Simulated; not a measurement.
## Cs2AgSbBr6 (Fm-3m): a many-body input that goes wrong, and its mend

What is wrong with this input for Cs2AgSbBr6 (Fm-3m)?

Program: an electronic-structure code. Level of theory: G0W0 on r2SCAN, plane waves, PAW; PAW set soft_1. Results are calculated unless marked as measured.

In doubt: one-shot GW on d or f shells is unsure, so the values of those runs are not to be relied on.

## 1. The structure

It takes space group Fm-3m (No. 225, cubic). Conventional cell: a = 11.379 Å, b = 11.379 Å, c = 11.379 Å, α = 90.00°, β = 90.00°, γ = 90.00°. Nearest to Cs lie 12 Br at 4.02 Å. Nearest to Ag lie 6 Br at 2.86 Å. Sb has 6 Br at 2.83 Å nearest. Br has 1 Sb at 2.83 Å and 1 Ag at 2.86 Å and 4 Cs at 4.02 Å nearest. Farther neighbours and most contacts between anions are not listed.

The cell and positions are those that the Materials Project relaxed with its own functionals (PBE, PBE+U or r2SCAN), kept fixed. Spin-orbit coupling is left out unless a step names it. The default PAW set here is soft_1. Its files were made with PBE.

## 2. First try

Input file input.yaml:

```yaml
crystal:
  lattice:
    - [0.0, 5.689253, 5.689253]
    - [5.689253, 0.0, 5.689253]
    - [5.689253, 5.689253, 0.0]
  atoms:
    - { symbol: Cs, position: [0.75, 0.75, 0.75] }
    - { symbol: Cs, position: [0.25, 0.25, 0.25] }
    - { symbol: Ag, position: [0.5, 0.5, 0.5] }
    - { symbol: Sb, position: [0.0, 0.0, 0.0] }
    - { symbol: Br, position: [0.751554, 0.248446, 0.248446] }
    - { symbol: Br, position: [0.248446, 0.248446, 0.751554] }
    - { symbol: Br, position: [0.248446, 0.751554, 0.751554] }
    - { symbol: Br, position: [0.248446, 0.751554, 0.248446] }
    - { symbol: Br, position: [0.751554, 0.248446, 0.751554] }
    - { symbol: Br, position: [0.751554, 0.751554, 0.248446] }
kpoints:
  mp_grid: { grid: [2, 2, 2] }
hamiltonian:
  xc: r2scan
  pseudopotentials: { kind: paw_fr, paw: { folder: soft_1 } }
scf:
  occupations: { method: fixed }
magnetization:
  noncollinear: true
  spin_orbit: true
gw:
  n_empty_bands: 388
  ecut_chi: 60
  qp_bands: [v3, c3]
  qp_kpoints: band_edges
  screening: { model: contour_deformation }
```

Launch:

```
$ dft run input.yaml --threads 3 --pin off --max-ram 92160MiB --backend cpu --events-out ev --progress --plain --runs-dir out
```

Numbers of over 12 decimals in the logs are rounded to 6 here.

The log of the run:

```text
Error: gw: with magnetization.noncollinear: true — the χ₀/Σ pipeline is wired for the unpolarised channel only — spinor oscillator elements and the per-channel sum are not implemented; use an unpolarised deck
```

The job ended after 0.06 s (3 threads of AMD EPYC 7R13 (Zen 3), shared host; peak memory 0.039 GiB).

Q: What is the fault?

The input was rejected at the start.

The program's message: “Error: gw: with magnetization.noncollinear: true — the χ₀/Σ pipeline is wired for the unpolarised channel only — spinor oscillator elements and the per-channel sum are not implemented; use an unpolari …”

The fault: spin-orbit coupling. The physics allows it, but this program's G0W0 has no spinor form; spin-orbit coupling is taken from a separate density-functional step.

## 3. A better input

Now the one-shot GW correction: screening in the RPA, then the self-energy of the levels asked for. This step takes PAW set soft_1 files.

input.yaml, as its differences from that of step 2:

```diff
@@ -20,11 +20,8 @@
   xc: r2scan
-  pseudopotentials: { kind: paw_fr, paw: { folder: soft_1 } }
+  pseudopotentials: { kind: paw, paw: { folder: soft_1 } }
 scf:
   occupations: { method: fixed }
-magnetization:
-  noncollinear: true
-  spin_orbit: true
 gw:
-  n_empty_bands: 388
-  ecut_chi: 60
+  n_empty_bands: 510
+  ecut_chi: 72
   qp_bands: [v3, c3]
```

Launch:

```
$ dft run input.yaml --threads 3 --pin off --max-ram 92160MiB --backend cuda --events-out ev --progress --plain --runs-dir out --devices 1 --max-vram 13GiB
```

The log of the run:

```text
GPUs: using 1 of 1 available (devices: 1).
[...]
device memory: the entry about to start is reckoned to put 4.1 GiB on a device that reports 20.5 GiB free (of which the cap on the GPU budget leaves the run 13.0 GiB)
GPU FFT provider: cuFFT
GPU libraries: cuBLAS 13.8.2, cuFFT 12.4.0, cuSOLVER 12.3.4
Crystal: 10 atoms, lattice volume = 368.295 Å³
Basis set: ecut = 500 eV, 9377 PW (Γ), exchange–correlation on 240×240×240 points (64 copies of the dense FFT grid, shifted against one another)
Bands: 57, of which v1, the nominal top of the filled ones, is band 47 counted from 1 (46 counted from 0)
Symmetry: 48 space group operations
[...]
k-points: 3 of 8
[...]
GPU buffer pool allocated for 216000 grid points (all kernels)
GPU transforms: local potential and band sums: pruned to the plane-wave sphere, on 60×60×60
[...]
0    45      2.3175   -19.8345     2.8479   -16.4068  0.7480     1.7283     1.7378  root
     0    46      2.6874   -26.6847     3.3978   -22.9796  0.7422     2.3775     2.3800  root
     0    47      2.6874   -26.6847     3.3978   -22.9796  0.7422     2.3775     2.3800  root
     0    48      5.9743    -9.4911    -3.3098   -13.3210  0.7742     6.5004     6.4944  root
     0    49      5.9743    -9.4911    -3.3098   -13.3210  0.7742     6.5004     6.4944  root
     0    50      5.9743    -9.4911    -3.3098   -13.3210  0.7742     6.5004     6.4944  root
     1    45      2.2313   -22.7380     3.1874   -19.0721  0.7385     1.7455     1.7528  root
     1    46      2.2313   -22.7380     3.1874   -19.0721  0.7385     1.7455     1.7528  root
[...]
2    47      3.7516   -23.0740     2.1207   -20.7456  0.7622     3.5430     3.5438  root
     2    48      6.3677   -10.1684    -3.3853   -14.1342  0.7661     6.9565     6.9482  root
     2    49      6.3677   -10.1684    -3.3853   -14.1342  0.7661     6.9565     6.9482  root
     2    50      6.6618   -10.5424    -3.4673   -14.6329  0.7597     7.2957     7.2849  root
[key lines of the parts left out:]
SCF converged after 9 iterations
Free energy (F): -42244.792052 eV
Fermi energy:    3.751566 eV
```

It took 25 s on 1 × NVIDIA H100 80GB HBM3 (shared by 6 runs) with 3 threads; peak memory 2.4 GiB; 41 s of CPU time.

In the SCF lines HF is the Harris–Foulkes energy and dr2 the Hartree energy of the density residual, in eV; the loop may stop once dr2 is under the threshold and the program's other checks hold. Hψ counts applications of the Hamiltonian.

Numbers from this step:

| Quantity | Value |
| --- | --- |
| bands summed | 557 |
| RPA ε∞ on this mesh (eigenvalues) | 5.286, 5.286, 5.286 |
| plane waves in the screening matrix | 531 |
| q-points in the mesh | 8 |
| G0W0 gap on the mesh | 1.866 eV |
| k of the valence top | 0, -0.5, -0.5 |
| k of the conduction bottom | 0, 0, -0.5 |
| starting gap on the mesh | 1.184 eV |
| Z at the valence top | 0.7622 |
| Z at the conduction bottom | 0.7805 |
| least direct G0W0 gap on the computed points | 3.138 eV |

The gap on the mesh goes from 1.18 eV to 1.87 eV, a correction of +0.68 eV. Between the two edge states, bare exchange in place of the xc potential would open the gap by 6.14 eV, and correlation takes back 5.46 eV.

## 4. Outcome

```
first try  : refused after 0.06 s
better run : G0W0 gap on the mesh 1.87 eV (2×2×2 mesh, 510 empty bands, screening to 72 eV, PAW set soft_1 files)
```

In words: The second run differs in: start, files, empty bands and screening cutoff (eV). Bands and cutoff are finite, so the gap is not at the basis limit. The miss can reach some tenths of an eV and take either sign; the mesh is an error of its own. The 2×2×2 mesh is coarse for this cell (its supercell is 16 Å along the shortest edge). The RPA ε∞ on it, from the r2SCAN start, is 5.29; such meshes misread the long-range screening, most where the gap is narrow. A d shell, filled or nearly so, lies near the gap. One-shot GW converges very slowly in bands there, not always from below, and on a semilocal start the gap tends to come out low; starts rich in exact exchange can overshoot instead. The many-body steps are scalar-relativistic: spin-orbit coupling is not in them.

[Paths, hosts, dates, memory and timing lines, banners, echoed tables and standing remarks are left out of the program output.]

[Logs are printed without paths, hosts, clocks, repeated set-up lines and the standing remarks that a program may print on its own settings, such as how far it seeks lower states.]

[Runs of the session that timed out or met a known fault of the program may be left out.]

[Cells called generated may have been cut or substituted from an entry of the Crystallography Open Database or the Materials Project.]

[Hosts, paths, dates, database ids (printed as entryN), source tags and the programs' standing remarks are cut or masked in the printed files.]
